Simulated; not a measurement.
**ScAg (Pm-3m): from the cell to its phonons**

How does ScAg (Pm-3m) vibrate, and is this structure a minimum?

Program: an electronic-structure code. Level of theory: DFT PBEsol, scalar-relativistic, plane waves, PAW; PAW set soft_1. Results are calculated unless marked as measured.

Report form: the programs' logs are mostly left out.

### Step 1. Starting point

Symmetry: Pm-3m, No. 221, cubic system. Conventional cell: a = 3.412 Å, b = 3.412 Å, c = 3.412 Å, α = 90.00°, β = 90.00°, γ = 90.00°. Sc has 8 Ag at 2.95 Å nearest. Ag has 8 Sc at 2.95 Å nearest. Farther neighbours are not listed.

Structure file:

```cif
data_structure
_symmetry_space_group_name_H-M 'P 1'
_symmetry_Int_Tables_number 1
_cell_length_a 3.4120
_cell_length_b 3.4120
_cell_length_c 3.4120
_cell_angle_alpha 90.000
_cell_angle_beta 90.000
_cell_angle_gamma 90.000
_cell_volume 39.72
loop_
_atom_site_label
_atom_site_type_symbol
_atom_site_fract_x
_atom_site_fract_y
_atom_site_fract_z
_atom_site_occupancy
Sc1 Sc 0.50000 0.50000 0.50000 1
Ag2 Ag 0.00000 0.00000 0.00000 1
```

### Step 2. Relaxation

Harmonic phonons are second derivatives at a point where the forces vanish, and they are wanted at zero stress, so atoms and cell are relaxed first.

The input, input.yaml:

```yaml
crystal:
  lattice:
    - [3.412, 0.0, 0.0]
    - [0.0, 3.412, 0.0]
    - [0.0, 0.0, 3.412]
  atoms:
    - { symbol: Sc, position: [0.5, 0.5, 0.5] }
    - { symbol: Ag, position: [0.0, 0.0, 0.0] }
kpoints:
  mp_grid: { grid: [12, 12, 12] }
hamiltonian:
  xc: pbesol
  pseudopotentials: { kind: paw, paw: { folder: soft_1 }, xc_functional: pbe }
scf:
  occupations: { method: gaussian, width: 0.1 }
output:
  forces: true
  stress: true
  eigenvalues: true
relax:
  adjacent_minimum: "off"
  f_tol: 0.005
  max_steps: 80
  cell: { stress_tol: 0.05 }
```

The run is started by

```console
dft run input.yaml --threads 4 --pin off --max-ram 10240MiB --backend cpu --events-out ev --progress --plain --runs-dir out
```

The job ended after 4 s (4 threads of Arm Neoverse V2, shared host; peak memory 0.39 GiB; 14 s of CPU time).

Step by step:

```tsv
step	energy less that of the first step (eV)	largest force component (eV/Å)	pressure (GPa)	volume (Å³)
1	0.0000	0.0000	-2.31	39.72
2	-0.0014	0.0000	2.37	37.75
3	-0.0079	0.0000	-0.11	38.73
4	-0.0079	0.0000	0.00	38.68
5*	-0.0077	0.0000	0.00	38.68
```

Relaxation steps marked * repeat the geometry before them on a plane-wave basis chosen anew for their cell, so energy and pressure can jump there.

Forces are held to the 48 operations that the run works with; a distortion that breaks them can't arise in this run.

```tsv
conventional cell, symmetrised	before	after	change
a (Å)	3.412	3.382	-0.9 %
b (Å)	3.412	3.382	-0.9 %
c (Å)	3.412	3.382	-0.9 %
volume (Å³/atom)	19.86	19.34	-2.6 %
```

The relaxed structure:

```cif
data_structure
_symmetry_space_group_name_H-M 'P 1'
_symmetry_Int_Tables_number 1
_cell_length_a 3.3820
_cell_length_b 3.3820
_cell_length_c 3.3820
_cell_angle_alpha 90.000
_cell_angle_beta 90.000
_cell_angle_gamma 90.000
_cell_volume 38.68
loop_
_atom_site_label
_atom_site_type_symbol
_atom_site_fract_x
_atom_site_fract_y
_atom_site_fract_z
_atom_site_occupancy
Sc1 Sc 0.50000 0.50000 0.50000 1
Ag2 Ag 0.00000 0.00000 0.00000 1
```

This step gave:

* pressure: 0.001137 GPa
* volume per atom: 19.34 Å³
* gap on the k-mesh: 0 eV

In this step the volume went from 19.86 to 19.34 Å³/atom.

### Step 3. Relaxing to small forces for the phonons

Phonons need a cell at rest on their own settings, so the relaxation is repeated with tight tolerances on forces and stress, using the mesh and the filling of the phonon run that follows.

input.yaml, the sections that differ from step 2:

```yaml
crystal:
  lattice:
    - [3.3819500967, 0.0, 0.0]
    - [0.0, 3.3819500967, 0.0]
    - [0.0, 0.0, 3.3819500967]
  atoms:
    - { symbol: Sc, position: [0.5, 0.5, 0.5] }
    - { symbol: Ag, position: [0.0, 0.0, 0.0] }
scf:
  occupations: { method: methfessel_paxton, width: 0.2 }
output:
  forces: true
  stress: true
  eigenvalues: true
  write_density: true
  write_potential: true
  elf: true
  volumetric_format: npy
relax:
  adjacent_minimum: "off"
  f_tol: 0.001
  max_steps: 60
  cell: { stress_tol: 0.01 }
# kpoints, hamiltonian: as in step 2
```

Wall time 3.2 s (4 threads); peak memory 0.39 GiB; 11 s of CPU time.

Little changed from the start: no atom moved by 0.005 Å and no cell edge by 0.1 %.

This step gave:

| Quantity | Value |
| --- | --- |
| pressure | -1.57e-4 GPa |

Valence density in the ac plane at fractional y = 0.000, with atoms of Ag within 0.2 Å of it. It is the smooth field of the valence electrons, not physical close to the nuclei.

Values in e/Å³, 14 rows by 14 columns, each cell a mean:
```
18 14  7  2  1  0  0  0  0  0  1  3  8 15
10  7  4  1  0  0  0  0  0  0  1  2  4  8
 4  3  2  1  0  0  0  0  0  0  0  1  2  3
 1  1  1  0  0  0  0  0  0  0  0  0  1  1
 0  0  0  0  0  0  0  0  0  0  0  0  0  0
 0  0  0  0  0  0  0  0  0  0  0  0  0  0
 0  0  0  0  0  0  0  0  0  0  0  0  0  0
 0  0  0  0  0  0  0  0  0  0  0  0  0  0
 0  0  0  0  0  0  0  0  0  0  0  0  0  0
 1  1  0  0  0  0  0  0  0  0  0  0  0  1
 3  2  1  1  0  0  0  0  0  0  0  1  1  2
 8  6  3  1  0  0  0  0  0  0  1  2  4  7
17 13  6  2  1  0  0  0  0  0  1  3  7 14
22 17  8  3  1  0  0  0  0  0  1  4 10 18
```
Columns run along a (3.4 Å), rows up along c (3.4 Å). Atoms in or near the plane, at fractional coordinates: Ag at (0.00, 0.00).

ELF in the ac plane at fractional y = 0.000, with atoms of Ag within 0.2 Å of it. It is the smooth field of the valence electrons, not physical close to the nuclei.

Ten even steps from '0' (0.16) to '9' (0.89):
```
87542101221012457
65432111221112345
44321112222111234
32211122222211122
11111222222221111
00112222112222110
11122221001222211
12222210000122222
12222210000122222
11122221001222211
00112222112222110
11111222222221111
32211122222211122
44321112222111234
65432111221112345
87542101221012457
98643101111013468
```
Columns run along a (3.4 Å), rows up along c (3.4 Å). Atoms in or near the plane, at fractional coordinates: Ag at (0.00, 0.00).

Electrostatic potential energy in the ac plane at fractional y = 0.000, with atoms of Ag within 0.2 Å of it. With pseudopotentials it is smooth inside the atoms' cores, unlike the true potential.

Values in eV, 14 rows by 14 columns, each cell a mean:
```
  2  -6 -14 -11   4  14  16  17  16  12   1 -12 -14  -4
-12 -14 -14  -6   8  14  16  16  16  14   6  -7 -14 -14
-13 -12  -6   4  12  15  16  16  16  14  11   2  -7 -12
 -1   1   7  11  14  15  16  16  15  15  14  11   6   1
 12  13  14  15  15  15  15  15  15  15  15  14  14  12
 16  16  16  16  15  15  14  14  14  15  15  16  16  16
 17  17  16  16  15  15  14  14  14  15  16  16  16  17
 16  16  16  16  15  15  14  14  14  15  16  16  16  16
 14  14  14  15  15  15  15  15  15  15  15  15  14  14
  2   4   9  12  14  15  15  15  15  15  14  12   8   4
-13 -11  -4   5  12  15  16  16  16  15  11   4  -6 -11
-13 -15 -13  -4   9  14  16  16  16  14   7  -6 -14 -14
  0  -8 -15 -11   4  14  16  17  16  13   1 -12 -14  -6
 11   0 -13 -13   2  14  16  17  16  12  -1 -13 -12   2
```
Columns run along a (3.4 Å; values clipped at the 3rd and 97th percentile), rows up along c (3.4 Å). Atoms in or near the plane, at fractional coordinates: Ag at (0.00, 0.00).

The forces vanish by symmetry and the pressure is 0.000 GPa, within the tolerances set. The cell now holds 19.34 Å³/atom.

### Step 4. Zone-centre response

The zone centre comes first: it holds the modes that light can see, as far as symmetry allows. No field response is asked, since the mesh shows no gap.

input.yaml, the sections that differ from step 3:

```yaml
crystal:
  lattice:
    - [3.3817753317, 0.0, 0.0]
    - [0.0, 3.3817753317, 0.0]
    - [0.0, 0.0, 3.3817753317]
  atoms:
    - { symbol: Sc, position: [0.5, 0.5, 0.5] }
    - { symbol: Ag, position: [0.0, 0.0, 0.0] }
output:
  eigenvalues: true
phonons:
  method: dfpt
# kpoints, hamiltonian, scf: as in step 3
# relax: removed
```

The job ended after 8.6 s (4 threads; peak memory 0.7 GiB).

This step gave:

```yaml
sum_rule_residual_before_enforcement: 1.33e-5 eV/Å²
point_group: m-3m
highest_optical_mode_at_the_zone_centre_no_lo_to_term: 168.2 cm⁻¹
lowest_optical_zone_centre_mode: 168.2 cm⁻¹
```

Patterns of degenerate modes are one choice out of their space. The modes at Γ (shares of kinetic energy by element, %):

```tsv
mode	frequency (cm⁻¹)	symmetry	Sc %	Ag %
1	0.0	acoustic	29	71
2	0.0	acoustic	29	71
3	0.0	acoustic	29	71
4	168.2	T1u	71	29
5	168.2	T1u	71	29
6	168.2	T1u	71	29
```

Displacements in mode 5 (168.2 cm⁻¹), the largest set to 1:
```
Sc1  1.00  0.00  0.00
Ag2 -0.42  0.00  0.00
```

Before it was imposed, the acoustic sum rule was missed by 1.3e-5 eV/Å². Small misses are needed for a sound result but don't prove that mesh and cutoff are converged. The lowest optical mode is real, 168 cm⁻¹.

### Step 5. Phonons on a q mesh

Stability and thermal properties need the whole zone. Linear response on a 4×4×4 q mesh gives force constants as far as a supercell of that size would.

input.yaml, as its differences from that of step 4:

```diff
@@ -19 +19,8 @@
   method: dfpt
+  qmesh: [4, 4, 4]
+  temperatures: { t_max: 1000, t_step: 50 }
+  qpath:
+    path:
+      - [[0.0, 0.0, 0.0], [0.0, 0.5, 0.0], [0.5, 0.5, 0.0], [0.0, 0.0, 0.0], [0.5, 0.5, 0.5], [0.0, 0.5, 0.0]]
+      - [[0.5, 0.5, 0.5], [0.5, 0.5, 0.0]]
+    npoints: 10
```

It took 4.2 min on 4 threads; peak memory 1.9 GiB; 16 min of CPU time.

This step gave:

- sum-rule residual before enforcement: 9.50e-6 eV/Å²
- lowest frequency on the path: 0 cm⁻¹
- highest frequency on the path or at a solved wavevector: 227.1 cm⁻¹
- mean frequency: 126.3 cm⁻¹
- Debye temperature (second moment): 261 K
- logarithmic mean frequency: 110.2 cm⁻¹
- lowest mode on the q mesh (acoustic modes at Γ apart): 27.29 cm⁻¹
- zero-point energy per atom: 23.49 meV
- heat capacity at 300 K: 24.04 J/(mol atoms K)
- vibrational entropy at 300 K: 41.30 J/(mol atoms K)
- edges of the widest gap between branches, on path and mesh: 93.2, 122 cm⁻¹

Frequencies (cm⁻¹) solved at each irreducible wavevector; negative means imaginary. Frequencies by wavevector, by row:

```tsv
q in reciprocal lattice units	star	mode 1	mode 2	mode 3	mode 4	mode 5	mode 6
0 0 0	1	0	0	0	168.2	168.2	168.2
0 0 0.25	6	63.6	63.6	81.2	161.8	161.8	196.6
0 0 -0.5	3	90.3	92.2	92.2	148.9	148.9	227.1
0 0.25 0.25	12	44.2	76.3	92.4	148.6	184.9	195.9
0 0.25 -0.5	12	55.8	71.4	90.1	136.4	188.1	220.4
0 -0.5 -0.5	3	27.3	27.3	86.6	122	209.2	209.2
0.25 0.25 0.25	8	69.9	69.9	78.5	183.2	183.2	185.7
0.25 0.25 -0.5	12	47.2	68.8	87	178	183.2	214.4
0.25 -0.5 -0.5	6	54.9	54.9	83	168.5	212.1	212.1
-0.5 -0.5 -0.5	1	69.1	69.1	69.1	209.2	209.2	209.2
```

Interpolated from a 4×4×4 q mesh. The phonon branches at the labelled points (cm⁻¹):

```tsv
point	branch 1	branch 2	branch 3	branch 4	branch 5	branch 6
Γ	0	0	0	168	168	168
halfway	64	64	81	162	162	197
X	90	92	92	149	149	227
halfway	56	71	90	136	188	220
M	27	27	87	122	209	209
halfway	44	76	92	149	185	196
Γ	0	0	0	168	168	168
halfway	70	70	78	183	183	186
R	69	69	69	209	209	209
halfway	47	69	87	178	183	214
X	90	92	92	149	149	227
jump to R	69	69	69	209	209	209
halfway	55	55	83	168	212	212
M	27	27	87	122	209	209
```

The phonon density of states has structure finer than the step of the table below, so its rows give means over 5 cm⁻¹, whole bins alone (the curve runs from 1 to 227 cm⁻¹). Peaks (cm⁻¹: height): 55.0: 0.0603, 87.0: 0.135, 211.0: 0.100.

Tetrahedra on a 20×20×20 mesh, mean over bins of 2 cm-1. Interpolated from a 4×4×4 q mesh. Phonon density of states against wavenumber; means over each step:

wavenumber (cm⁻¹), phonon density of states (1/cm⁻¹/cell) and a bar:
```
        5      0.000 
       10      0.000 
       15      0.000 
       20      0.001 
       25      0.001 
       30      0.004 #
       35      0.009 ###
       40      0.017 ######
       45      0.036 ############
       50      0.053 ##################
       55      0.057 ####################
       60      0.048 #################
       65      0.048 ################
       70      0.043 ###############
       75      0.042 ###############
       80      0.051 ##################
       85      0.087 ##############################
       90      0.084 #############################
       95      0.018 ######
      100      0.000 
      105      0.000 
      110      0.000 
      115      0.000 
      120      0.000 
      125      0.003 #
      130      0.006 ##
      135      0.009 ###
      140      0.013 ####
      145      0.018 ######
      150      0.026 #########
      155      0.031 ###########
      160      0.035 ############
      165      0.041 ##############
      170      0.039 #############
      175      0.033 ###########
      180      0.030 ###########
      185      0.031 ###########
      190      0.031 ###########
      195      0.033 ###########
      200      0.037 #############
      205      0.046 ################
      210      0.074 #########################
      215      0.038 #############
      220      0.019 ######
```

The partial phonon density of states has structure finer than the step of the table below, so its rows give means over 5 cm⁻¹, whole bins alone (the curve runs from -10 to 243 cm⁻¹). Peaks (cm⁻¹: height): Ag 52.2: 0.0496, 87.2: 0.0976; Sc 173.3: 0.0353, 182.9: 0.0370, 192.4: 0.0382, 210.0: 0.0698.

Phonopy on the run's constants, 17x17x17 mesh, Gaussian sigma 2.0 cm-1. Interpolated from a 4×4×4 q mesh. The partial phonon density of states by wavenumber; means over each step; values in 1/cm⁻¹/cell:

```tsv
wavenumber (cm⁻¹)	Ag	Sc
-5	1.1e-5	4.9e-6
0	6.1e-5	2.4e-5
5	1.1e-5	2.7e-6
10	1.1e-5	5.0e-6
15	3.5e-4	1.4e-4
20	5.8e-4	2.3e-4
25	0.00106	3.3e-4
30	0.00406	7.9e-4
35	0.00796	0.00143
40	0.0166	0.00253
45	0.0314	0.00483
50	0.0449	0.00658
55	0.0484	0.00641
60	0.0430	0.00480
65	0.0444	0.00403
70	0.0382	0.00329
75	0.0406	0.00345
80	0.0483	0.00271
85	0.0822	0.00247
90	0.0773	0.00117
95	0.0245	1.7e-4
100	9.5e-4	2.7e-6
105	7.0e-7	0
110	0	0
115	0	3.2e-6
120	0	4.9e-4
125	1.1e-5	0.00338
130	8.0e-5	0.00632
135	2.4e-4	0.00926
140	5.3e-4	0.0128
145	9.9e-4	0.0166
150	0.00178	0.0240
155	0.00288	0.0276
160	0.00427	0.0304
165	0.00577	0.0344
170	0.00521	0.0328
175	0.00399	0.0297
180	0.00254	0.0264
185	0.00273	0.0292
190	0.00189	0.0281
195	0.00213	0.0305
200	0.00198	0.0365
205	0.00226	0.0436
210	0.00326	0.0641
215	0.00195	0.0391
220	6.9e-4	0.0188
225	1.9e-4	0.00903
230	9.6e-6	0.00102
235	0	4.2e-6
```

Second derivatives of the energy by pair, one row for each kind of neighbour of each atom listed. Each entry sums the pair over the periodic images of the supercell that the q mesh stands for, and in a polar crystal it holds the long-range dipole part too. Force constants by pair, by row:

```tsv
atom	neighbour	distance (Å)	third of the trace (eV/Å²)	along the pair's line (eV/Å²)
Sc1	itself	0	5.311	–
Sc1	Ag	2.929	-0.3662	-1.196
Sc1	Sc	3.382	-0.2477	-1.014
Sc1	Sc	4.783	8.00e-4	-0.0407
Sc1	Ag	5.608	-0.0218	-0.045
Sc1	Sc	5.857	-0.0645	-0.2158
Sc1	Sc	6.764	0.0061	0.0015
Sc1	Ag	7.37	0.0052	0.0152
Ag2	itself	0	2.868	–
Ag2	Sc	2.929	-0.3662	-1.196
Ag2	Ag	3.382	0.1557	0.2698
Ag2	Ag	4.783	-0.01	-0.0433
Ag2	Sc	5.608	-0.0218	-0.045
Ag2	Ag	5.857	-0.0305	-0.0942
Ag2	Ag	6.764	-0.0342	-0.0985
Ag2	Sc	7.37	0.0052	0.0152
```

Harmonic thermodynamic functions per atom, from the density of states. Interpolated from a 4×4×4 q mesh. Thermodynamic functions, by row:

```tsv
T (K)	F_vib (meV/atom)	S (J/mol-atom/K)	C_V (J/mol-atom/K)
0	23.49	0	0
50	22.33	6.737	10.95
100	16.09	17.08	18.65
200	-9.83	31.75	22.99
300	-47.99	41.3	24.04
400	-94.57	48.28	24.42
500	-147.6	53.75	24.61
600	-205.7	58.25	24.71
700	-268.1	62.06	24.77
800	-334.1	65.37	24.81
900	-403.4	68.3	24.84
1000	-475.6	70.91	24.86
```

Harmonic mean-square displacement, third of the trace. Interpolated from a 4×4×4 q mesh. Mean square displacements, by row:

```tsv
T (K)	Sc1 U_eq (Å²)	Ag2 U_eq (Å²)
0	0.00244	0.00228
100	0.00379	0.0056
300	0.00922	0.01583
600	0.01799	0.03147
```

Symmetry leaves 10 wavevectors to solve. The lowest mode among them, the acoustic zeros apart, lies at q = (0, -0.5, -0.5) and is real, 27.3 cm⁻¹.

### Step 6. Another isotope

An isotope changes the mass and not the force constants, so no new electronic calculation is needed; the shifts show which modes move this element.

The same force constants with the mass of Ag changed from 107.868 to 108.905 u (phonopy, no LO-TO term). Both lists are sorted by frequency; levels can cross, so a row need not hold one and the same mode. Modes under 3 cm⁻¹ are left out. Isotope shifts, by row:

```tsv
q	rank	natural mass (cm⁻¹)	changed mass (cm⁻¹)
0 0 0	4	168.2	168
0 0 0	5	168.2	168
0 0 0	6	168.2	168
0 0 0.25	1	63.56	63.32
0 0 0.25	2	63.56	63.32
0 0 0.25	3	81.18	80.82
0 0 0.25	4	161.8	161.6
0 0 0.25	5	161.8	161.6
0 0 0.25	6	196.6	196.5
0 0 -0.5	1	90.32	89.89
0 0 -0.5	2	92.19	91.75
0 0 -0.5	3	92.19	91.75
0 0 -0.5	4	148.9	148.9
0 0 -0.5	5	148.9	148.9
0 0 -0.5	6	227.1	227.1
0 0.25 0.25	1	44.25	44.07
0 0.25 0.25	2	76.29	75.98
0 0.25 0.25	3	92.42	91.98
0 0.25 0.25	4	148.6	148.5
0 0.25 0.25	5	184.9	184.7
0 0.25 0.25	6	195.9	195.9
```

A mode of this element alone would shift by -0.48 %. The highest zone-centre frequency without the field goes from 168.2 to 168.0 cm⁻¹ (-0.1 %). The product of the frequency ratios over all optical modes at Γ is 0.996; the product rule, (m/m′)^(3k/2) (M′/M)^(3/2) with k = 1 such atoms and M the mass of the cell, gives 0.996.

### Step 7. Summary of results

```yaml
space_group_after_relaxation_within_0p01_a: Pm-3m
volume_per_atom: 19.3 Å³
electronic_character: no gap on this mesh
highest_optical_mode_at_the_zone_centre_no_lo_to_term: 168 cm⁻¹
lowest_optical_zone_centre_mode: 168 cm⁻¹
lowest_mode_on_the_q_mesh_acoustic_modes_at_gamma_apart: 27.3 cm⁻¹
highest_frequency_on_the_path_or_at_a_solved_wavevector: 227 cm⁻¹
zero_point_energy_per_atom: 23.5 meV
heat_capacity_at_300_k: 24.0 J/(mol atoms K)
vibrational_entropy_at_300_k: 41.3 J/(mol atoms K)
debye_temperature_second_moment: 261 K
imaginary_modes_on_the_4x4x4_q_mesh: none
```

**Reading.** The structure is a minimum as far as tested: no mode is imaginary at the 10 irreducible wavevectors of the 4×4×4 mesh, and the softest away from the acoustic zeros lies at 27 cm⁻¹. The optical modes at Γ form one degenerate level at 168 cm⁻¹. The highest mode in this list at Γ, 168.2 cm⁻¹, is mostly motion of Sc (71 % of the kinetic energy). On the path and the mesh, the widest gap between branches runs from 93 to 122 cm⁻¹. With no gap, or one that is small against the smearing, the frequencies hang on the k mesh and the smearing, most of all near Kohn anomalies. The PAW files were made for PBE and serve the other functionals too. These are harmonic frequencies at zero temperature: anharmonic shifts, linewidths and thermal expansion are left out.

[Logs are printed without paths, hosts, clocks, repeated set-up lines and the standing remarks that a program may print on its own settings, such as how far it seeks lower states.]

[Hosts, paths, dates, database ids (printed as entryN), source tags and the programs' standing remarks are cut or masked in the printed files.]
